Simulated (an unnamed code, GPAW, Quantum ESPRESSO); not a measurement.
# Angle-resolved view of the (001) face of PtTe (12-atom slab), part 6 of 9

How far below the vacuum do the levels of the (001) face of PtTe (12-atom slab) lie, and where along the normal do they sit?

What experiments report for this system:
- Band energy, surface band crossing at M-bar relative to Fermi level: -1.4 eV (ARPES, 11 eV laser, curvature analysis; crystal cleaved in vacuum; 7 K; very weak surface-band feature, read from a curvature plot and assigned by comparison with theory). “Electronic and topological properties of the van der Waals layered superconductor PtTe”, 2022, arxiv:2203.06655.

unnamed code, Quantum ESPRESSO 7.5 and GPAW 26.7.0; DFT, LDA, plane-wave PAW, default files, scalar-relativistic (the session's first sound run).

So far, work function, upper face (eV): step 3 (relaxing the atoms, LDA) 4.73; step 4 (bands by layer, LDA) 4.79; step 5 (with spin–orbit coupling, LDA spin-orbit) 4.78; step 8 (Quantum ESPRESSO: planar potential) 4.82.

### 9. Projected DOS and spectra

Level of this step: DFT, LDA, plane waves, ultrasoft GBRV pseudopotentials, scalar-relativistic (Quantum ESPRESSO).

projwfc.x splits the states by atom and shell, which the spectra need, since each shell has its own cross section.

projwfc.in

```
&projwfc
  prefix = 'pes'
  outdir = './tmp'
  filpdos = 'pes'
  ngauss = 0
  degauss = 0.00882
  DeltaE = 0.05
  Emin = -23.77
  Emax = 18.23
/
```

Run with:

```
OMP_NUM_THREADS=1 mpirun -n 4 projwfc.x -in projwfc.in > projwfc.out
```

The log of the run:

```text
[banner, memory and clock lines left out]
Program PROJWFC v.7.5 starts

          URL

     ./tmp/pes.save/

     IMPORTANT: XC functional enforced from input :
     Exchange-correlation= PZ
                           (   1   1   0   0   0   0   0)
     Any further DFT definition will be discarded
     Please, verify this is what you really want

     negative rho (up, down):  9.953E-01 0.000E+00

     Gaussian broadening (read from input): ngauss,degauss=   0    0.008820

     Calling projwave ....
     one sub-group per band group will be used

     linear algebra parallelized on   4 procs

  Problem Sizes
  natomwfc =           96
  nx       =           48
  nbnd     =           81
  nkstot   =           19
  npwx     =         3004
  nkb      =          186

     Atomic states used for projection
     (read from pseudopotential files):

     state #   1: atom   1 (Te ), wfc  1 (l=0 m= 1)
     state #   2: atom   1 (Te ), wfc  2 (l=1 m= 1)
     state #   3: atom   1 (Te ), wfc  2 (l=1 m= 2)
     state #   4: atom   1 (Te ), wfc  2 (l=1 m= 3)
     state #   5: atom   2 (Pt ), wfc  1 (l=1 m= 1)
     state #   6: atom   2 (Pt ), wfc  1 (l=1 m= 2)
     state #   7: atom   2 (Pt ), wfc  1 (l=1 m= 3)
     state #   8: atom   2 (Pt ), wfc  2 (l=2 m= 1)
     state #   9: atom   2 (Pt ), wfc  2 (l=2 m= 2)
     state #  10: atom   2 (Pt ), wfc  2 (l=2 m= 3)
     state #  11: atom   2 (Pt ), wfc  2 (l=2 m= 4)
     state #  12: atom   2 (Pt ), wfc  2 (l=2 m= 5)
     state #  13: atom   2 (Pt ), wfc  3 (l=0 m= 1)
     state #  14: atom   2 (Pt ), wfc  4 (l=1 m= 1)
     state #  15: atom   2 (Pt ), wfc  4 (l=1 m= 2)
     state #  16: atom   2 (Pt ), wfc  4 (l=1 m= 3)
     state #  17: atom   3 (Pt ), wfc  1 (l=1 m= 1)
     state #  18: atom   3 (Pt ), wfc  1 (l=1 m= 2)
     state #  19: atom   3 (Pt ), wfc  1 (l=1 m= 3)
     state #  20: atom   3 (Pt ), wfc  2 (l=2 m= 1)
[...]
state #  29: atom   4 (Te ), wfc  1 (l=0 m= 1)
     state #  30: atom   4 (Te ), wfc  2 (l=1 m= 1)
     state #  31: atom   4 (Te ), wfc  2 (l=1 m= 2)
     state #  32: atom   4 (Te ), wfc  2 (l=1 m= 3)
     state #  33: atom   5 (Te ), wfc  1 (l=0 m= 1)
     state #  34: atom   5 (Te ), wfc  2 (l=1 m= 1)
     state #  35: atom   5 (Te ), wfc  2 (l=1 m= 2)
     state #  36: atom   5 (Te ), wfc  2 (l=1 m= 3)
[...]
state #  61: atom   8 (Te ), wfc  1 (l=0 m= 1)
     state #  62: atom   8 (Te ), wfc  2 (l=1 m= 1)
     state #  63: atom   8 (Te ), wfc  2 (l=1 m= 2)
     state #  64: atom   8 (Te ), wfc  2 (l=1 m= 3)
     state #  65: atom   9 (Te ), wfc  1 (l=0 m= 1)
     state #  66: atom   9 (Te ), wfc  2 (l=1 m= 1)
     state #  67: atom   9 (Te ), wfc  2 (l=1 m= 2)
     state #  68: atom   9 (Te ), wfc  2 (l=1 m= 3)
[...]
state #  85: atom  11 (Pt ), wfc  2 (l=2 m= 2)
     state #  86: atom  11 (Pt ), wfc  2 (l=2 m= 3)
     state #  87: atom  11 (Pt ), wfc  2 (l=2 m= 4)
     state #  88: atom  11 (Pt ), wfc  2 (l=2 m= 5)
     state #  89: atom  11 (Pt ), wfc  3 (l=0 m= 1)
     state #  90: atom  11 (Pt ), wfc  4 (l=1 m= 1)
     state #  91: atom  11 (Pt ), wfc  4 (l=1 m= 2)
     state #  92: atom  11 (Pt ), wfc  4 (l=1 m= 3)
     state #  93: atom  12 (Te ), wfc  1 (l=0 m= 1)
     state #  94: atom  12 (Te ), wfc  2 (l=1 m= 1)
     state #  95: atom  12 (Te ), wfc  2 (l=1 m= 2)
     state #  96: atom  12 (Te ), wfc  2 (l=1 m= 3)

 k =   0.0000000000  0.0000000000  0.0000000000
==== e(   1) =   -46.62881 eV ====
     psi = 0.150*[#   6]+0.150*[#   7]+0.150*[#  82]+0.150*[#  83]+0.099*[#  18]
          +0.099*[#  19]+0.099*[#  70]+0.099*[#  71]
    |psi|^2 = 1.000
==== e(   2) =   -46.62881 eV ====
     psi = 0.150*[#   6]+0.150*[#   7]+0.150*[#  82]+0.150*[#  83]+0.099*[#  18]
          +0.099*[#  19]+0.099*[#  70]+0.099*[#  71]
    |psi|^2 = 1.000
==== e(   3) =   -46.62880 eV ====
     psi = 0.150*[#   6]+0.150*[#   7]+0.150*[#  82]+0.150*[#  83]+0.099*[#  18]
          +0.099*[#  19]+0.099*[#  70]+0.099*[#  71]
    |psi|^2 = 1.000
==== e(   4) =   -46.62880 eV ====
     psi = 0.150*[#   6]+0.150*[#   7]+0.150*[#  82]+0.150*[#  83]+0.099*[#  18]
          +0.099*[#  19]+0.099*[#  70]+0.099*[#  71]
    |psi|^2 = 1.000
==== e(   5) =   -46.53181 eV ====
     psi = 0.249*[#  38]+0.249*[#  39]+0.249*[#  50]+0.249*[#  51]
    |psi|^2 = 1.000
==== e(   6) =   -46.53181 eV ====
     psi = 0.249*[#  38]+0.249*[#  39]+0.249*[#  50]+0.249*[#  51]
    |psi|^2 = 1.000
==== e(   7) =   -46.47883 eV ====
     psi = 0.149*[#  18]+0.149*[#  19]+0.149*[#  70]+0.149*[#  71]+0.098*[#   6]
          +0.098*[#   7]+0.098*[#  82]+0.098*[#  83]+0.001*[#  27]+0.001*[#  28]
          +0.001*[#  79]+0.001*[#  80]
    |psi|^2 = 1.000
==== e(   8) =   -46.47883 eV ====
     psi = 0.149*[#  18]+0.149*[#  19]+0.149*[#  70]+0.149*[#  71]+0.098*[#   6]
          +0.098*[#   7]+0.098*[#  82]+0.098*[#  83]+0.001*[#  27]+0.001*[#  28]
          +0.001*[#  79]+0.001*[#  80]
    |psi|^2 = 1.000
==== e(   9) =   -46.47883 eV ====
     psi = 0.149*[#  18]+0.149*[#  19]+0.149*[#  70]+0.149*[#  71]+0.098*[#   6]
          +0.098*[#   7]+0.098*[#  82]+0.098*[#  83]+0.001*[#  27]+0.001*[#  28]
          +0.001*[#  79]+0.001*[#  80]
    |psi|^2 = 1.000
==== e(  10) =   -46.47883 eV ====
     psi = 0.149*[#  18]+0.149*[#  19]+0.149*[#  70]+0.149*[#  71]+0.098*[#   6]
          +0.098*[#   7]+0.098*[#  82]+0.098*[#  83]+0.001*[#  27]+0.001*[#  28]
          +0.001*[#  79]+0.001*[#  80]
    |psi|^2 = 1.000
==== e(  11) =   -46.42748 eV ====
     psi = 0.266*[#   5]+0.266*[#  81]+0.233*[#  17]+0.233*[#  69]
    |psi|^2 = 1.000
==== e(  12) =   -46.42747 eV ====
     psi = 0.266*[#   5]+0.266*[#  81]+0.233*[#  17]+0.233*[#  69]
    |psi|^2 = 1.000
==== e(  13) =   -46.40251 eV ====
     psi = 0.247*[#  38]+0.247*[#  39]+0.247*[#  50]+0.247*[#  51]+0.002*[#  47]
          +0.002*[#  48]+0.002*[#  59]+0.002*[#  60]
    |psi|^2 = 1.000
==== e(  14) =   -46.40251 eV ====
     psi = 0.247*[#  38]+0.247*[#  39]+0.247*[#  50]+0.247*[#  51]+0.002*[#  47]
          +0.002*[#  48]+0.002*[#  59]+0.002*[#  60]
    |psi|^2 = 1.000
==== e(  15) =   -46.36115 eV ====
     psi = 0.498*[#  37]+0.498*[#  49]
    |psi|^2 = 1.000
==== e(  16) =   -46.32221 eV ====
     psi = 0.265*[#  17]+0.265*[#  69]+0.232*[#   5]+0.232*[#  81]
    |psi|^2 = 1.000
[...]
psi = 0.265*[#  17]+0.265*[#  69]+0.232*[#   5]+0.232*[#  81]
[...]
psi = 0.498*[#  37]+0.498*[#  49]+0.001*[#  45]+0.001*[#  57]
[...]
psi = 0.156*[#  33]+0.156*[#  61]+0.126*[#  29]+0.126*[#  65]+0.083*[#  45]
          +0.083*[#  57]+0.051*[#  25]+0.051*[#  77]+0.029*[#   1]+0.029*[#  93]
[...]
+0.002*[#  57]+0.002*[#  33]+0.002*[#  61]
[...]
+0.018*[#  31]+0.018*[#  32]+0.018*[#  67]+0.018*[#  68]
[...]
+0.018*[#  31]+0.018*[#  32]+0.018*[#  67]+0.018*[#  68]
[...]
+0.018*[#  31]+0.018*[#  32]+0.018*[#  67]+0.018*[#  68]
[...]
+0.018*[#  31]+0.018*[#  32]+0.018*[#  67]+0.018*[#  68]
[...]
+0.038*[#  63]+0.038*[#  64]
[...]
+0.038*[#  63]+0.038*[#  64]
[...]
+0.003*[#  29]+0.003*[#  65]+0.002*[#  25]+0.002*[#  77]
[...]
+0.002*[#  91]+0.002*[#  92]
[...]
+0.002*[#  91]+0.002*[#  92]
[...]
+0.001*[#  11]+0.001*[#  12]+0.001*[#  87]+0.001*[#  88]
[...]
+0.001*[#  11]+0.001*[#  12]+0.001*[#  87]+0.001*[#  88]
[...]
+0.002*[#  90]+0.001*[#  25]+0.001*[#  77]
[...]
+0.002*[#   2]+0.002*[#  94]
[...]
+0.001*[#  63]+0.001*[#  64]
[...]
+0.001*[#  63]+0.001*[#  64]
[...]
+0.003*[#  15]+0.003*[#  16]+0.003*[#  91]+0.003*[#  92]
[...]
+0.003*[#  15]+0.003*[#  16]+0.003*[#  91]+0.003*[#  92]
[...]
+0.002*[#  96]
[...]
+0.002*[#  96]
[...]
+0.002*[#   3]+0.002*[#   4]+0.002*[#  95]+0.002*[#  96]
[...]
+0.002*[#   3]+0.002*[#   4]+0.002*[#  95]+0.002*[#  96]
[...]
+0.001*[#  59]+0.001*[#  60]
[...]
+0.001*[#  59]+0.001*[#  60]
[...]
+0.001*[#  26]+0.001*[#  78]
[...]
+0.002*[#  58]+0.002*[#  90]+0.002*[#   2]+0.002*[#  94]
[...]
+0.002*[#   1]+0.002*[#  93]+0.001*[#  26]+0.001*[#  78]
[...]
+0.002*[#  40]+0.002*[#  52]
[...]
+0.002*[#  90]
[...]
+0.002*[#  27]+0.002*[#  28]+0.002*[#  79]+0.002*[#  80]
[...]
+0.002*[#  22]+0.002*[#  73]+0.002*[#  74]
[...]
+0.002*[#  22]+0.002*[#  73]+0.002*[#  74]
[...]
+0.004*[#  52]
[...]
+0.004*[#  59]+0.004*[#  60]
[...]
+0.008*[#  86]
[...]
+0.008*[#  86]
[...]
+0.006*[#  61]+0.003*[#  25]+0.003*[#  77]
[...]
+0.003*[#  72]+0.002*[#  13]+0.002*[#  89]
[...]
+0.002*[#  94]
[...]
+0.002*[#  77]+0.001*[#  20]+0.001*[#  72]
[...]
k =   0.0000000000  0.0962250449  0.0000000000
[...]
+0.099*[#  19]+0.099*[#  70]+0.099*[#  71]
[...]
psi = 0.249*[#  38]+0.249*[#  39]+0.249*[#  50]+0.249*[#  51]
[...]
+0.003*[#  49]
[...]
+0.001*[#  92]
[...]
+0.001*[#  92]
[...]
+0.029*[#  51]
[...]
psi = 0.264*[#  17]+0.264*[#  69]+0.231*[#   5]+0.231*[#  81]
[...]
psi = 0.264*[#  17]+0.264*[#  69]+0.231*[#   5]+0.231*[#  81]
[...]
+0.001*[#  84]
[...]
+0.001*[#  54]
[...]
+0.001*[#  88]
[...]
+0.001*[#  48]+0.001*[#  57]+0.001*[#  59]+0.001*[#  60]
[...]
+0.002*[#  15]+0.002*[#  16]+0.002*[#  91]+0.002*[#  92]
[...]
+0.001*[#  72]+0.001*[#   2]+0.001*[#   8]
[...]
+0.001*[#   1]+0.001*[#  93]+0.001*[#   2]+0.001*[#  94]
[...]
k =   0.0000000000  0.1924500897  0.0000000000
[...]
+0.100*[#  19]+0.100*[#  70]+0.100*[#  71]
[...]
+0.100*[#  19]+0.100*[#  70]+0.100*[#  71]
[...]
psi = 0.249*[#  38]+0.249*[#  39]+0.249*[#  50]+0.249*[#  51]
[...]
+0.010*[#  49]
[...]
+0.038*[#  17]+0.038*[#  69]
[...]
+0.001*[#  92]
[...]
+0.001*[#  92]
[...]
+0.100*[#  49]+0.001*[#  45]+0.001*[#  57]
[...]
+0.019*[#  82]+0.019*[#  83]
[...]
+0.019*[#  82]+0.019*[#  83]
[...]
+0.002*[#  48]+0.002*[#  59]+0.002*[#  60]
[...]
+0.049*[#  51]
[...]
+0.002*[#  82]+0.002*[#  83]
[...]
+0.002*[#  82]+0.002*[#  83]
[...]
+0.005*[#  51]+0.001*[#  45]+0.001*[#  57]
[...]
==== e(  20) =    -6.76911 eV
[... cut ...]
]+0.073*[#  23]
[...]
+0.001*[#  59]+0.001*[#  60]
[...]
+0.001*[#  86]
[...]
+0.001*[#   8]+0.001*[#  84]+0.001*[#  13]+0.001*[#  89]
[...]
+0.001*[#  25]+0.001*[#  77]
[...]
+0.001*[#  93]
[...]
+0.001*[#  29]+0.001*[#  40]+0.001*[#  52]+0.001*[#  65]
[...]
+0.001*[#  48]+0.001*[#  59]+0.001*[#  60]
[...]
+0.002*[#  90]+0.002*[#   1]+0.002*[#  93]
    |psi|^2 = 0.994
==== e(  52) =     3.59612 eV ====
     psi = 0.205*[#   8]+0.205*[#  84]+0.102*[#  40]+0.102*[#  52]+0.019*[#  14]
[...]
+0.002*[#  61]+0.002*[#  66]+0.001*[#   1]+0.001*[#  93]
    |psi|^2 = 0.996
==== e(  53) =     3.72852 eV ====
     psi = 0.197*[#  20]+0.197*[#  72]+0.076*[#   8]+0.076*[#  84]+0.044*[#  40]
[...]
+0.002*[#  59]+0.002*[#  60]+0.001*[#  46]+0.001*[#  58]
    |psi|^2 = 0.996
==== e(  54) =     3.85119 eV ====
     psi = 0.074*[#  40]+0.074*[#  52]+0.054*[#   8]+0.054*[#  84]+0.048*[#  11]
[...]
+0.001*[#  96]
    |psi|^2 = 0.997
==== e(  55) =     3.87097 eV ====
     psi = 0.095*[#  20]+0.095*[#  72]+0.059*[#   8]+0.059*[#  84]+0.047*[#  11]
[...]
|psi|^2 = 0.998
==== e(  56) =     3.92489 eV ====
     psi = 0.091*[#  40]+0.091*[#  52]+0.080*[#  20]+0.080*[#  72]+0.047*[#  23]
[...]
+0.001*[#  13]+0.001*[#  89]
    |psi|^2 = 0.998
==== e(  57) =     3.96911 eV ====
     psi = 0.093*[#  40]+0.093*[#  52]+0.086*[#  43]+0.086*[#  44]+0.086*[#  55]
[...]
+0.001*[#  89]
    |psi|^2 = 0.998
==== e(  58) =     4.25641 eV ====
     psi = 0.066*[#  41]+0.066*[#  42]+0.066*[#  53]+0.066*[#  54]+0.036*[#  34]
[...]
+0.003*[#   8]+0.003*[#  84]+0.003*[#  26]+0.003*[#  78]+0.002*[#  14]
          +0.002*[#  90]+0.002*[#  13]+0.001*[#  45]+0.001*[#  57]+0.002*[#  89]
          +0.001*[#  31]+0.001*[#  32]+0.001*[#  67]+0.001*[#  68]
    |psi|^2 = 0.994
==== e(  59) =     4.34076 eV ====
     psi = 0.059*[#  20]+0.059*[#  72]+0.052*[#  21]+0.052*[#  22]+0.052*[#  73]
          +0.052*[#  74]+0.048*[#   8]+0.048*[#  84]+0.044*[#  30]+0.044*[#  66]
          +0.043*[#   9]+0.043*[#  10]+0.043*[#  85]+0.043*[#  86]+0.023*[#   2]
          +0.023*[#  94]+0.019*[#  40]+0.019*[#  52]+0.015*[#  23]+0.015*[#  24]
          +0.015*[#  75]+0.015*[#  76]+0.011*[#  11]+0.011*[#  12]+0.011*[#  87]
          +0.011*[#  88]+0.010*[#  41]+0.010*[#  42]+0.010*[#  53]+0.010*[#  54]
          +0.008*[#   1]+0.008*[#  93]+0.008*[#  29]+0.008*[#  65]+0.004*[#  14]
          +
```

This step gave:

| Property | Result |
| --- | --- |
| share of occupied states in no projected shell | 0.0032 of the occupied states in the window |
| DOS at the Fermi level | 4.686 states/eV/cell |

[end of part 6 of 9]

[Logs are printed without paths, hosts, clocks, repeated set-up lines and the standing remarks that a program may print on its own settings, such as how far it seeks lower states.]

[Hosts, paths, dates, database ids (printed as entryN), source tags and the programs' standing remarks are cut or masked in the printed files.]

[Maps of the electrostatic potential energy from the unnamed code leave out the sawtooth potential of an applied field or a dipole correction, so their vacuum need not be flat; work functions include it.]
